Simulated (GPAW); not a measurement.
Two runs on WS2 (Tungstenite).

```xyz
3
Lattice="1.5790 0.9116 6.1633 -1.5790 0.9116 6.1633 0.0000 -1.8233 6.1633" Properties=species:S:1:pos:R:3 pbc="T T T"
W     0.0000    0.0000    0.0000
S     0.0000    0.0000    4.6170
S     0.0000    0.0000    7.7473
```

The cell and positions come from the Crystallography Open Database and are kept as given unless a step says otherwise. Spin-orbit coupling is left out unless a run names it.

The first (GPAW, G0W0 on LDA, PAW, 4×4×4 mesh, 83 bands, screening to 78 eV, Godby-Needs plasmon pole) moved the gap on the mesh from 1.29 eV to 1.77 eV.

Question: What gap does the second give (GPAW, G0W0 on LDA, extrapolated in the cutoff, PAW, 4×4×4 mesh, screening to 130 eV, Godby-Needs plasmon pole)?

1.85 eV, that is +0.09 eV from the first. 

These stock PAW sets were not made for GW; the filled d or f shell of W lies in the frozen core, which bears on start and correction.

In the G0W0, extrapolated in the cutoff run levels were corrected at 3 k points alone, so a gap called «on the mesh» is the least over those, and an edge elsewhere would be missed.

Wall times in the study that this comes from, which may hold more runs than are used here (GPAW, LDA, WS2, 3 atoms, cutoff 450 eV), all on 4 MPI ranks of Arm Neoverse V2, shared host:

| run | k-mesh | bands | screening cutoff | frequencies | wall time |
| --- | --- | --- | --- | --- | --- |
| SCF | 8×8×8 | – | – | – | 15 s |
| states at fixed density | 4×4×4 | 189 | – | – | 12 s |
| G0W0 | 4×4×4 | 83 | 78 eV | plasmon pole | 51 s |
| G0W0 | 4×4×4 | – | 130 eV | plasmon pole | 3.5 min |

Each time is that of one step. Some steps read the files of earlier runs, which need not all be listed here.

[Paths, hosts, dates, memory and timing lines, banners, echoed tables and standing remarks are left out of the program output.]

[Logs are printed without paths, hosts, clocks, repeated set-up lines and the standing remarks that a program may print on its own settings, such as how far it seeks lower states.]

[Runs of the session that timed out or met a known fault of the program may be left out.]

[Hosts, paths, dates, database ids (printed as entryN), source tags and the programs' standing remarks are cut or masked in the printed files.]
